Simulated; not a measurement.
**K2TiF6 (P-3m1): F_i (6-fold void), q = +1**

One charge state (+1) of a self-interstitial in K2TiF6 (P-3m1), run in a cell of 54 host atoms with 1 F put in.

Calculated with an electronic-structure code; plane-wave PAW DFT, PBEsol; relaxation and single points of a defect supercell at fixed charge in a uniform background.

### 1. Set-up

The cell holds 55 atoms: 12 K, 6 Ti and 37 F. Cell: a = 9.892 Å, b = 9.892 Å, c = 9.271 Å, α = 90.0°, β = 90.0°, γ = 120.0°. It derives from K2TiF6 (space group P-3m1). Nearest the centre at fractional (0.000, 1.000, 0.250): F55 at 0.00 Å, F25 at 2.01 Å, F18 at 2.01 Å, F19 at 2.01 Å, F24 at 2.01 Å, F13 at 2.01 Å, F10 at 2.01 Å, Ti7 at 2.32 Å. The cell carries charge +1.

As a file:

```xyz
55
Lattice="8.5671 4.9462 0.0000 -8.5671 4.9462 0.0000 0.0000 0.0000 9.2708" Properties=species:S:1:pos:R:3 pbc="T T T"
K    -5.7114    3.2975    3.2439
K     0.0000    3.2975    3.2439
K     5.7114    3.2975    3.2439
K    -2.8557    1.6487    1.3915
K     2.8557    1.6487    1.3915
K     0.0000    6.5950    1.3915
Ti    0.0000    0.0000    0.0000
Ti   -2.8557    4.9462    0.0000
Ti    2.8557    4.9462    0.0000
F     1.3456    0.7769    3.5904
F    -1.5101    5.7231    3.5904
F     4.2013    5.7231    3.5904
F    -1.3456    0.7769    3.5904
F    -4.2013    5.7231    3.5904
F     1.5101    5.7231    3.5904
F    -2.8557    3.3924    3.5904
F     2.8557    3.3924    3.5904
F     0.0000    8.3386    3.5904
F     0.0000    1.5538    1.0450
F    -2.8557    6.5000    1.0450
F     2.8557    6.5000    1.0450
F    -4.2013    4.1693    1.0450
F     1.5101    4.1693    1.0450
F     7.2215    4.1693    1.0450
F    -7.2215    4.1693    1.0450
F    -1.5101    4.1693    1.0450
F     4.2013    4.1693    1.0450
K    -5.7114    3.2975    7.8793
K     0.0000    3.2975    7.8793
K     5.7114    3.2975    7.8793
K    -2.8557    1.6487    6.0269
K     2.8557    1.6487    6.0269
K     0.0000    6.5950    6.0269
Ti    0.0000    0.0000    4.6354
Ti   -2.8557    4.9462    4.6354
Ti    2.8557    4.9462    4.6354
F     1.3456    0.7769    8.2258
F    -1.5101    5.7231    8.2258
F     4.2013    5.7231    8.2258
F    -1.3456    0.7769    8.2258
F    -4.2013    5.7231    8.2258
F     1.5101    5.7231    8.2258
F    -2.8557    3.3924    8.2258
F     2.8557    3.3924    8.2258
F     0.0000    8.3386    8.2258
F     0.0000    1.5538    5.6804
F    -2.8557    6.5000    5.6804
F     2.8557    6.5000    5.6804
F    -4.2013    4.1693    5.6804
F     1.5101    4.1693    5.6804
F     7.2215    4.1693    5.6804
F    -7.2215    4.1693    5.6804
F    -1.5101    4.1693    5.6804
F     4.2013    4.1693    5.6804
F    -8.5671    4.9462    2.3177
```

Known beforehand: the electronic dielectric constant, (2.35, 2.35, 2.30), and the static one, (9.46, 9.46, 10.69), from a response run on this crystal (DFPT, PBEsol) at that run's own cell.

The cell's shortest repeat is 9.3 Å.

### 2. Relaxation, PBEsol

Each atom starts 0.05 Å or so off its site in a random direction: a symmetric start keeps its symmetry, and would miss off-centre moves and Jahn–Teller distortions. Forces are taken at one point at (¼, ¼, ¼). The cell holds 1 electron fewer than the neutral one, with a uniform background that keeps it neutral on the whole.

A first try with fixed occupations did not converge (100 cycles in all, 61 s). This run has a Fermi–Dirac width of 0.01 eV.

qp1.relax_smeared/input.yaml

```yaml
crystal:
  lattice:
    - [8.56710139, 4.94621829, 0.0]
    - [-8.56710139, 4.94621829, 0.0]
    - [0.0, 0.0, 4.63539788]
  atoms:
    - { symbol: K, position: [0.0, 0.66666667, 0.69981213] }
    - { symbol: K, position: [0.33333333, 0.33333333, 0.69981213] }
    - { symbol: K, position: [0.66666667, 0.0, 0.69981213] }
    - { symbol: K, position: [0.0, 0.33333333, 0.30018787] }
    - { symbol: K, position: [0.33333333, 0.0, 0.30018787] }
    - { symbol: K, position: [0.66666667, 0.66666667, 0.30018787] }
    - { symbol: Ti, position: [0.0, 0.0, 0.0] }
    - { symbol: Ti, position: [0.33333333, 0.66666667, 0.0] }
    - { symbol: Ti, position: [0.66666667, 0.33333333, 0.0] }
    - { symbol: F, position: [0.15707123, 0.0, 0.77455413] }
    - { symbol: F, position: [0.49040457, 0.66666667, 0.77455413] }
    - { symbol: F, position: [0.8237379, 0.33333333, 0.77455413] }
    - { symbol: F, position: [0.0, 0.15707123, 0.77455413] }
    - { symbol: F, position: [0.33333333, 0.8237379, 0.77455413] }
    - { symbol: F, position: [0.66666667, 0.49040457, 0.77455413] }
    - { symbol: F, position: [0.1762621, 0.50959543, 0.77455413] }
    - { symbol: F, position: [0.50959543, 0.1762621, 0.77455413] }
    - { symbol: F, position: [0.84292877, 0.84292877, 0.77455413] }
    - { symbol: F, position: [0.15707123, 0.15707123, 0.22544587] }
    - { symbol: F, position: [0.49040457, 0.8237379, 0.22544587] }
    - { symbol: F, position: [0.8237379, 0.49040457, 0.22544587] }
    - { symbol: F, position: [0.1762621, 0.66666667, 0.22544587] }
    - { symbol: F, position: [0.50959543, 0.33333333, 0.22544587] }
    - { symbol: F, position: [0.84292877, 0.0, 0.22544587] }
    - { symbol: F, position: [0.0, 0.84292877, 0.22544587] }
    - { symbol: F, position: [0.33333333, 0.50959543, 0.22544587] }
    - { symbol: F, position: [0.66666667, 0.1762621, 0.22544587] }
  supercell: [1, 1, 2]
  defects: [{ interstitial: { symbol: F, position: [0.0, 1.0, 0.25] } }]
total_charge: 1
basis:
  ecutwfc: 420
  xc_grid: 2
hamiltonian:
  xc: pbesol
kpoints:
  mp_grid: { grid: [1, 1, 1], shift: [0.25, 0.25, 0.25] }
scf:
  occupations: { method: fermi_dirac, width: 0.01 }
  max_iter: 100
output:
  forces: true
  charged_corrections: { epsilon: [2.35, 2.35, 2.3], static_epsilon: [9.46, 9.46, 10.69] }
relax:
  f_tol: 0.02
  max_steps: 80
  random_displacement: { amplitude: 0.05, seed: 2128 }
checkpoint:
  write: "../qp1.relax_smeared.run"
  compress: false
  write_wavefunctions: true
  write_every: 100000
```

On the command line:

```console
$ dft run input.yaml --threads 4 --pin off --max-ram 7536MiB --backend cpu --events-out ev --progress --plain --runs-dir out
```

Numbers of over 12 decimals in the logs are rounded to 6 here.

Output:

```text
[... repeated set-up lines and file paths are left out, and long positions are rounded to six places ...]
Engine: dft, aarch64-unknown-linux-gnu
Pseudopotentials: kind: paw
Pseudopotential: K, paw, valence charge 9, recommended cutoff 420 eV (normal), K.paw
Pseudopotential: Ti, paw, valence charge 12, recommended cutoff 420 eV (normal), Ti.paw
Pseudopotential: F, paw, valence charge 7, recommended cutoff 420 eV (normal), F.paw
Functional definition: PBEsol
  exchange = pbesol_x
  correlation = pbesol_c
Crystal: 55 atoms, lattice volume = 785.695 Å³
Basis set: ecut = 420 eV, 15427 PW (Γ), exchange–correlation on 144×144×128 points (8 copies of the dense FFT grid, shifted against one another)
Bands: 274, of which v1, the nominal top of the filled ones, is band 219 counted from 1 (218 counted from 0)
Symmetry: 1 space group operations
k-points: 1
Non-local potential: K, projectors of the file, l = 0: 3, l = 1: 2, l = 2: 2
Non-local potential: Ti, projectors of the file, l = 0: 3, l = 1: 2, l = 2: 3, l = 3: 1
Non-local potential: F, projectors of the file, l = 0: 2, l = 1: 2, l = 2: 1
PAW form: soft (Blöchl's): semilocal exchange-correlation on the pseudo side does not see the compensation charge
PAW frozen core: K, regenerated for the run's functional, and the local potential with it (the file was generated under x = pbe(κ = 0.804, μ = 0.219515), c = pbe(β = 0.066725))
PAW frozen core: Ti, regenerated for the run's functional, and the local potential with it (the file was generated under x = pbe(κ = 0.804, μ = 0.219515), c = pbe(β = 0.066725))
PAW frozen core: F, regenerated for the run's functional, and the local potential with it (the file was generated under x = pbe(κ = 0.804, μ = 0.219515), c = pbe(β = 0.066725))
PAW one-centre angular grid: K, 110 points (default); XC on 64 Gauss nodes
PAW one-centre angular grid: Ti, 590 points (default); XC on 64 Gauss nodes
PAW one-centre angular grid: F, 110 points (default); XC on 64 Gauss nodes
Initial density: superposition of atomic densities (neutral atoms scaled as one to the charged cell's electrons: chi_scale 0, normalization atom), corrected by the library's trained network
Initial wavefunctions: pseudopotential atomic-orbital guess
Functional: x = pbesol(κ = 0.804, μ = 0.123457), c = pbesol(β = 0.046)
SCF iter   1: F=—  HF=-62725.466809 eV  |F-HF|=—  |Δ(HF+E_count)|=         —  Δρ=3.06e-2  dr2=8.39e0  ethr=1.77e-3  ⟨swp⟩=5.0  Hψ=1050  notcnv=0  defer=36
preconditioner: auto → LDOS  [metal: Δε(μ)=0.008 eV  Ē_g=14.553 eV  σ=0.010 eV  W_gap=0.20  n_scr=198 (ndim 8)  ℏωp=25.3 eV  f_vac=0.085  D(μ)=96.19/eV (n_scr^D=1386)  β→1.0]
SCF iter   2: F=—  HF=-62725.879970 eV  |F-HF|=—  |Δ(HF+E_count)|=   4.13e-1  Δρ=4.83e-2  dr2=1.41e1  ethr=1.77e-3  ⟨swp⟩=2.0  Hψ=398  notcnv=0  defer=48
SCF iter   3: F=—  HF=-62724.286561 eV  |F-HF|=—  |Δ(HF+E_count)|=    1.59e0  Δρ=3.13e-2  dr2=4.16e0  ethr=1.77e-3  ⟨swp⟩=2.0  Hψ=506  notcnv=0  defer=48
SCF iter   4: F=—  HF=-62724.342441 eV  |F-HF|=—  |Δ(HF+E_count)|=   5.59e-2  Δρ=3.81e-2  dr2=6.65e0  ethr=9.50e-4  ⟨swp⟩=2.0  Hψ=506  notcnv=0  defer=48
SCF iter   5: F=—  HF=-62723.914897 eV  |F-HF|=—  |Δ(HF+E_count)|=   4.28e-1  Δρ=2.93e-2  dr2=2.98e0  ethr=9.50e-4  ⟨swp⟩=2.0  Hψ=339  notcnv=0  defer=48
SCF iter   6: F=—  HF=-62723.864905 eV  |F-HF|=—  |Δ(HF+E_count)|=   5.00e-2  Δρ=3.08e-2  dr2=4.24e0  ethr=6.81e-4  ⟨swp⟩=1.0  Hψ=226  notcnv=0  defer=48
SCF iter   7: F=—  HF=-62723.771601 eV  |F-HF|=—  |Δ(HF+E_count)|=   9.33e-2  Δρ=2.68e-2  dr2=2.60e0  ethr=6.81e-4  ⟨swp⟩=1.0  Hψ=316  notcnv=0  defer=48
SCF iter   8: F=—  HF=-62723.745326 eV  |F-HF|=—  |Δ(HF+E_count)|=   2.63e-2  Δρ=2.37e-2  dr2=2.27e0  ethr=5.93e-4  ⟨swp⟩=2.0  Hψ=227  notcnv=0  defer=48
SCF iter   9: F=—  HF=-62723.782531 eV  |F-HF|=—  |Δ(HF+E_count)|=   3.72e-2  Δρ=2.84e-2  dr2=3.96e0  ethr=5.19e-4  ⟨swp⟩=1.0  Hψ=316  notcnv=0  defer=48
SCF iter  10: F=—  HF=-62723.732263 eV  |F-HF|=—  |Δ(HF+E_count)|=   5.03e-2  Δρ=2.77e-2  dr2=3.27e0  ethr=5.19e-4  ⟨swp⟩=1.0  Hψ=226  notcnv=0  defer=48
SCF iter  11: F=—  HF=-62723.659412 eV  |F-HF|=—  |Δ(HF+E_count)|=   7.29e-2  Δρ=1.59e-2  dr2=2.33e0  ethr=5.19e-4  ⟨swp⟩=1.0  Hψ=316  notcnv=0  defer=48
SCF iter  12: F=—  HF=-62723.771892 eV  |F-HF|=—  |Δ(HF+E_count)|=   1.12e-1  Δρ=2.93e-2  dr2=3.49e0  ethr=5.19e-4  ⟨swp⟩=1.0  Hψ=226  notcnv=0  defer=48
SCF iter  13: F=—  HF=-62723.700331 eV  |F-HF|=—  |Δ(HF+E_count)|=   7.16e-2  Δρ=1.32e-2  dr2=6.68e-1  ethr=5.19e-4  ⟨swp⟩=1.0  Hψ=316  notcnv=0  defer=48
SCF iter  14: F=—  HF=-62723.669241 eV  |F-HF|=—  |Δ(HF+E_count)|=   3.11e-2  Δρ=1.28e-2  dr2=6.44e-1  ethr=1.53e-4  ⟨swp⟩=1.0  Hψ=226  notcnv=0  defer=48
SCF iter  15: F=—  HF=-62723.651740 eV  |F-HF|=—  |Δ(HF+E_count)|=   1.75e-2  Δρ=1.01e-2  dr2=4.64e-1  ethr=1.47e-4  ⟨swp⟩=1.0  Hψ=226  notcnv=0  defer=48
SCF iter  16: F=—  HF=-62723.659148 eV  |F-HF|=—  |Δ(HF+E_count)|=   7.41e-3  Δρ=1.47e-2  dr2=9.44e-1  ethr=1.06e-4  ⟨swp⟩=1.0  Hψ=226  notcnv=0  defer=48
SCF iter  17: F=—  HF=-62723.649042 eV  |F-HF|=—  |Δ(HF+E_count)|=   1.01e-2  Δρ=7.05e-3  dr2=2.33e-1  ethr=1.06e-4  ⟨swp⟩=1.0  Hψ=316  notcnv=0  defer=48
SCF iter  18: F=—  HF=-62723.647262 eV  |F-HF|=—  |Δ(HF+E_count)|=   1.78e-3  Δρ=6.98e-3  dr2=2.27e-1  ethr=5.32e-5  ⟨swp⟩=1.0  Hψ=226  notcnv=0  defer=48
SCF iter  19: F=—  HF=-62723.645451 eV  |F-HF|=—  |Δ(HF+E_count)|=   1.81e-3  Δρ=1.63e-3  dr2=2.09e-2  ethr=5.18e-5  ⟨swp⟩=1.0  Hψ=226  notcnv=0  defer=48
SCF iter  20: F=—  HF=-62723.645348 eV  |F-HF|=—  |Δ(HF+E_count)|=   1.03e-4  Δρ=6.93e-3  dr2=2.28e-1  ethr=4.78e-6  ⟨swp⟩=2.0  Hψ=371  notcnv=0  defer=48
SCF iter  21: F=—  HF=-62723.643474 eV  |F-HF|=—  |Δ(HF+E_count)|=   1.87e-3  Δρ=1.78e-3  dr2=1.12e-2  ethr=4.78e-6  ⟨swp⟩=1.0  Hψ=226  notcnv=0  defer=48
SCF iter  22: F=—  HF=-62723.643328 eV  |F-HF|=—  |Δ(HF+E_count)|=   1.46e-4  Δρ=4.94e-4  dr2=1.26e-3  ethr=2.56e-6  ⟨swp⟩=1.0  Hψ=226  notcnv=0  defer=48
SCF iter  23: F=—  HF=-62723.643331 eV  |F-HF|=—  |Δ(HF+E_count)|=   2.22e-6  Δρ=1.23e-3  dr2=8.68e-3  ethr=2.87e-7  ⟨swp⟩=2.0  Hψ=371  notcnv=0  defer=48
SCF iter  24: F=—  HF=-62723.643327 eV  |F-HF|=—  |Δ(HF+E_count)|=   3.64e-6  Δρ=1.15e-3  dr2=6.72e-3  ethr=2.87e-7  ⟨swp⟩=2.0  Hψ=227  notcnv=0  defer=48
SCF iter  25: F=—  HF=-62723.643271 eV  |F-HF|=—  |Δ(HF+E_count)|=   5.58e-5  Δρ=7.55e-4  dr2=3.43e-3  ethr=2.87e-7  ⟨swp⟩=1.0  Hψ=226  notcnv=0  defer=48
SCF iter  26: F=—  HF=-62723.643231 eV  |F-HF|=—  |Δ(HF+E_count)|=   4.05e-5  Δρ=3.24e-4  dr2=4.24e-4  ethr=2.87e-7  ⟨swp⟩=1.0  Hψ=226  notcnv=0  defer=48
[...]
relax step  14: F+E_penalty+E_count = -62726.49638842 eV  Δ(F+E_penalty+E_count) = -7.252e-2 eV  max|allowed force component| = 6.309e-1 eV/Å  Δτ_max = 0.2000 Å  (10 SCF iters, dr2 threshold 1.32e-5 eV, accepted)
relax step  15: F+E_penalty+E_count = -62726.60718163 eV  Δ(F+E_penalty+E_count) = -1.108e-1 eV  max|allowed force component| = 8.335e-1 eV/Å  Δτ_max = 0.1951 Å  (9 SCF iters, dr2 threshold 4.12e-5 eV, accepted)
relax step  16: F+E_penalty+E_count = -62726.76630091 eV  Δ(F+E_penalty+E_count) = -1.591e-1 eV  max|allowed force component| = 6.967e-1 eV/Å  Δτ_max = 0.1908 Å  (9 SCF iters, dr2 threshold 1.00e-4 eV, accepted)
relax step  17: F+E_penalty+E_count = -62726.89618697 eV  Δ(F+E_penalty+E_count) = -1.299e-1 eV  max|allowed force component| = 7.058e-1 eV/Å  Δτ_max = 0.1951 Å  (8 SCF iters, dr2 threshold 1.00e-4 eV, accepted)
relax step  18: F+E_penalty+E_count = -62727.02446007 eV  Δ(F+E_penalty+E_count) = -1.283e-1 eV  max|allowed force component| = 3.988e-1 eV/Å  Δτ_max = 0.2000 Å  (9 SCF iters, dr2 threshold 1.00e-4 eV, accepted)
relax step  19: F+E_penalty+E_count = -62727.11201131 eV  Δ(F+E_penalty+E_count) = -8.755e-2 eV  max|allowed force component| = 6.200e-1 eV/Å  Δτ_max = 0.2000 Å  (9 SCF iters, dr2 threshold 5.08e-5 eV, accepted)
relax step  20: F+E_penalty+E_count = -62727.09178995 eV  Δ(F+E_penalty+E_count) = +2.022e-2 eV  max|allowed force component| = 5.538e-1 eV/Å  Δτ_max = 0.1051 Å  (8 SCF iters, dr2 threshold 1.00e-4 eV, rejected (line search))
relax step  21: F+E_penalty+E_count = -62727.14196244 eV  Δ(F+E_penalty+E_count) = -2.995e-2 eV  max|allowed force component| = 1.956e-1 eV/Å  Δτ_max = 0.0526 Å  (11 SCF iters, accepted)
relax step  22: F+E_penalty+E_count = -62727.13294176 eV  Δ(F+E_penalty+E_count) = +9.021e-3 eV  max|allowed force component| = 1.629e-1 eV/Å  Δτ_max = 0.1000 Å  (9 SCF iters, dr2 threshold 3.81e-6 eV, rejected (line search))
relax step  23: F+E_penalty+E_count = -62727.14953463 eV  Δ(F+E_penalty+E_count) = -7.572e-3 eV  max|allowed force component| = 1.010e-1 eV/Å  Δτ_max = 0.0500 Å  (10 SCF iters, accepted)
relax step  24: F+E_penalty+E_count = -62727.15238599 eV  Δ(F+E_penalty+E_count) = -2.851e-3 eV  max|allowed force component| = 2.395e-2 eV/Å  Δτ_max = 0.0389 Å  (8 SCF iters, dr2 threshold 1.01e-6 eV, accepted)
SCF iter   1: F=—  HF=-62727.155589 eV  |F-HF|=—  |Δ(HF+E_count)|=         —  Δρ=1.24e-3  dr2=8.65e-3  ethr=4.56e-5  ⟨swp⟩=5.0  Hψ=613  notcnv=0  defer=24
SCF iter   2: F=—  HF=-62727.153596 eV  |F-HF|=—  |Δ(HF+E_count)|=   1.99e-3  Δρ=7.10e-4  dr2=2.66e-3  ethr=1.98e-6  ⟨swp⟩=2.0  Hψ=460  notcnv=0  defer=44
SCF iter   3: F=—  HF=-62727.153463 eV  |F-HF|=—  |Δ(HF+E_count)|=   1.34e-4  Δρ=7.86e-4  dr2=4.01e-3  ethr=6.07e-7  ⟨swp⟩=2.0  Hψ=410  notcnv=0  defer=44
SCF iter   4: F=—  HF=-62727.152979 eV  |F-HF|=—  |Δ(HF+E_count)|=   4.84e-4  Δρ=1.41e-4  dr2=1.18e-4  ethr=6.07e-7  ⟨swp⟩=2.0  Hψ=410  notcnv=0  defer=44
SCF iter   5: F=—  HF=-62727.152951 eV  |F-HF|=—  |Δ(HF+E_count)|=   2.78e-5  Δρ=5.92e-5  dr2=2.48e-5  ethr=2.69e-8  ⟨swp⟩=2.0  Hψ=407  notcnv=0  defer=44
SCF iter   6: F=—  HF=-62727.152989 eV  |F-HF|=—  |Δ(HF+E_count)|=   3.78e-5  Δρ=2.05e-5  dr2=2.95e-6  ethr=5.66e-9  ⟨swp⟩=2.0  Hψ=413  notcnv=0  defer=44
SCF iter   7: F=—  HF=-62727.152990 eV  |F-HF|=—  |Δ(HF+E_count)|=   1.02e-6  Δρ=1.80e-5  dr2=1.84e-6  ethr=6.72e-10  ⟨swp⟩=2.0  Hψ=409  notcnv=0  defer=44
SCF iter   8: F=—  HF=-62727.152990 eV  |F-HF|=—  |Δ(HF+E_count)|=   4.66e-8  Δρ=5.06e-6  dr2=1.34e-7  ethr=4.20e-10  ⟨swp⟩=2.0  Hψ=408  notcnv=0  defer=44
SCF iter   9: F=-62727.152990 eV  HF=-62727.152990 eV  |F-HF|=7.28e-11  |Δ(HF+E_count)|=   3.47e-8  Δρ=2.26e-6  dr2=3.30e-8  ethr=2.28e-11  ⟨swp⟩=4.0  Hψ=718  notcnv=0
SCF 25 converged in 9 iterations: F = -62727.152990 eV  dr2 = 3.30e-8
relax step  25: F+E_penalty+E_count = -62727.15299016 eV  Δ(F+E_penalty+E_count) = -6.042e-4 eV  max|allowed force component| = 1.018e-2 eV/Å  Δτ_max = 0.0131 Å  (9 SCF iters, accepted)
NSCF: frozen V_eff on 1 k-points
the band table was solved once a step of the walk had ended and its energy, with any forces and stress, was formed, with the checks that follow a solve (1045 applications of the Hamiltonian). They found nothing against the state; [...]
SCF converged after 9 iterations
Free energy (F): -62727.152990 eV
Harris-Foulkes:  -62727.152990 eV  (|F-HF|=7.28e-11)
Internal energy: -62727.152990 eV  (E = F + TS)
E sigma→0 (E₀):  -62727.152990 eV
Fermi energy:    2.515685 eV
--- Per-component energies (eV) ---
  E_band       = -4049.482579
  E_kinetic    = 12286.166176
  E_local      = -36858.615041  (includes V_loc(G=0)·N_el)
  E_nonlocal   = 2902.062704
  E_hartree    = 13916.611832
  E_xc         = -5091.715603
  E_vxc        = -6445.273705  (∫ρ·V_xc dr)
  E_paw        = -22412.449653  (= ΣΔE_a)
  E_vpaw       = -3767.121635  (= ΣTr[D̂ρ^β])
  E_aug_tail   = 0.074704  (compensation charges beyond the density's cutoff)
  E_ewald      = -27472.989416
  E_core_change = 3.701305  (= ΣΔE_core)
  E_smearing   = -0.000000  (= −TS)
  E_closure    = -0.000000  (closes the sum)
  E_deformation_potential = 13.327212  (in the stress; not in F)
  Σ components = -62727.152990   (vs F -62727.152990, Δ=0.00e0)
--- Forces (eV/Å), atoms counted from 1 ---
  atom   1  K      0.00026495     0.00356569    -0.00365350
  atom   2  K      0.00233996     0.00253957    -0.00336655
  [... 4 atoms left out ...]
  atom   7  Ti     0.00234159    -0.00140741    -0.00078265
  [... 2 atoms left out ...]
  atom  10  F     -0.00224792     0.00392005    -0.00025735
  [... 2 atoms left out ...]
  atom  13  F     -0.00115705     0.00728985     0.00164675
  [... 4 atoms left out ...]
  atom  18  F      0.00043847    -0.00112624     0.00035322
  atom  19  F     -0.00012569     0.00006648    -0.00138278
  [... 4 atoms left out ...]
  atom  24  F      0.00023392    -0.00071764     0.00070960
  atom  25  F      0.00035921     0.00076032    -0.00040170
  [... 8 atoms left out ...]
  atom  34  Ti     0.00334711    -0.00944231     0.00756799
  [... 20 atoms left out ...]
  atom  55  F     -0.00175642     0.00235274    -0.00168203
  max |Σ_I F_I| component: 1.12e-4 eV/Å
--- Charged-cell corrections in eV (Makov–Payne, q = +1.000 e, ε = [9.460, 9.460, 10.690]) ---
  F (periodic)     = -62727.152990  (uncorrected; the corrections below are reported, never added to it)
  E_corr1          = +0.226330  (monopole, q²α_M/2ε̄L, of the cell on which ε is isotropic)
  F Makov-Payne    = -62726.926660  (F + E_corr1; no measured alignment; for a localised charge, not one spread in a band: unchecked)
  no potential alignment in this run, which stands beside a crystal: run the host's input off dft write-host-input, and read the two finished runs by dft place-levels (neither reads a slab, a wire or a sheet, whose cell leaves a vacuum)
--- Band table (eV) ---
  k-point 0: bands = ["-53.4257", "-53.4245", "-53.0626", "-53.0610", [... 266 left out ...] "13.2136", "13.2404", "13.2518", "13.2881"]
--- Relaxed structure (25 steps of the walk, 23 accepted, 0 SCFs on fresh bases) ---
  F+E_penalty+E_count = -62727.15299016 eV   max|allowed force component| = 1.018e-2 eV/Å
  atoms:
    - { symbol: K, position: [0.009030, 0.664127, 0.337520] }
    - { symbol: K, position: [0.336656, 0.336588, 0.337532] }
    [... 4 atoms left out ...]
    - { symbol: Ti, position: [0.001005, -0.006286, -0.002873] }
    [... 2 atoms left out ...]
    - { symbol: F, position: [0.153112, -0.005171, 0.386778] }
    [... 2 atoms left out ...]
    - { symbol: F, position: [-0.086299, 0.241099, 0.379506] }
    [... 4 atoms left out ...]
    - { symbol: F, position: [0.845164, 0.832638, 0.396096] }
    - { symbol: F, position: [0.160232, 0.152619, 0.106782] }
    [... 4 atoms left out ...]
    - { symbol: F, position: [0.844410, -0.006249, 0.109684] }
    - { symbol: F, position: [-0.000170, 0.836918, 0.110202] }
    [... 8 atoms left out ...]
    - { symbol: Ti, position: [0.000959, -0.018905, 0.512977] }
    [... 20 atoms left out ...]
    - { symbol: F, position: [0.019259, 0.147838, 0.365858] }
```

It took 6.8 min on 4 threads of Arm Neoverse V1, shared host; peak memory 1.5 GiB.

Step by step (22 of 25):

```csv
step,energy less that of the first step (eV),largest force component (eV/Å)
1,0.0000,2.0591
2,-1.1993,0.9460
3,-1.5348,0.7726
4,-1.7327,0.2422
6,-2.0603,0.7132
7,-2.2447,0.5745
8,-2.3518,0.2981
9,-2.4480,0.5007
10,-2.5582,0.3400
11,-2.6130,0.7593
12,-2.6867,1.1118
14,-2.8532,0.6309
15,-2.9640,0.8335
16,-3.1231,0.6967
17,-3.2530,0.7058
18,-3.3812,0.3988
19,-3.4688,0.6200
20,-3.4486,0.5538
22,-3.4897,0.1629
23,-3.5063,0.1010
24,-3.5092,0.0240
25,-3.5098,0.0102
```

Relaxation steps 20, 22 were tried and not accepted.

The atoms that moved most (Å, from the sites as typed, ahead of the random displacement):

```csv
atom,dx,dy,dz,length
F55,-1.100,0.827,1.075,1.746
F13,-1.458,-0.011,-0.071,1.460
K4,0.052,0.047,-0.354,0.361
F12,-0.142,0.052,-0.196,0.248
Ti34,0.172,-0.088,0.121,0.228
K3,0.051,-0.207,-0.071,0.224
K32,0.146,-0.062,0.063,0.171
F54,0.110,0.075,-0.099,0.166
```

The largest force component ends at 0.0102 eV/Å, within the tolerance of 0.02 eV/Å. The energy fell by 3.51 eV, counted from the randomly displaced start.

Neighbours of F55 at the end:

```csv
atom,distance (Å)
F13,1.709
Ti34,2.077
F10,2.467
F46,2.646
F51,2.681
F18,2.720
K2,2.748
F19,2.766
```

Among the atoms that came to bonding distance: F13–F55 1.71 Å (from 2.01); F13–F12 1.71 Å (from 3.02).

[end of part 1 of 2]

[Logs are printed without paths, hosts, clocks, repeated set-up lines and the standing remarks that a program may print on its own settings, such as how far it seeks lower states.]

[Hosts, paths, dates, database ids (printed as entryN), source tags and the programs' standing remarks are cut or masked in the printed files.]

[A defect's name tells the site on which it was built; relaxed atoms can leave that site.]

[For some hosts the program warned that the k-mesh of the response run may be too coarse for force constants and the static dielectric constant; such warnings are not shown here.]
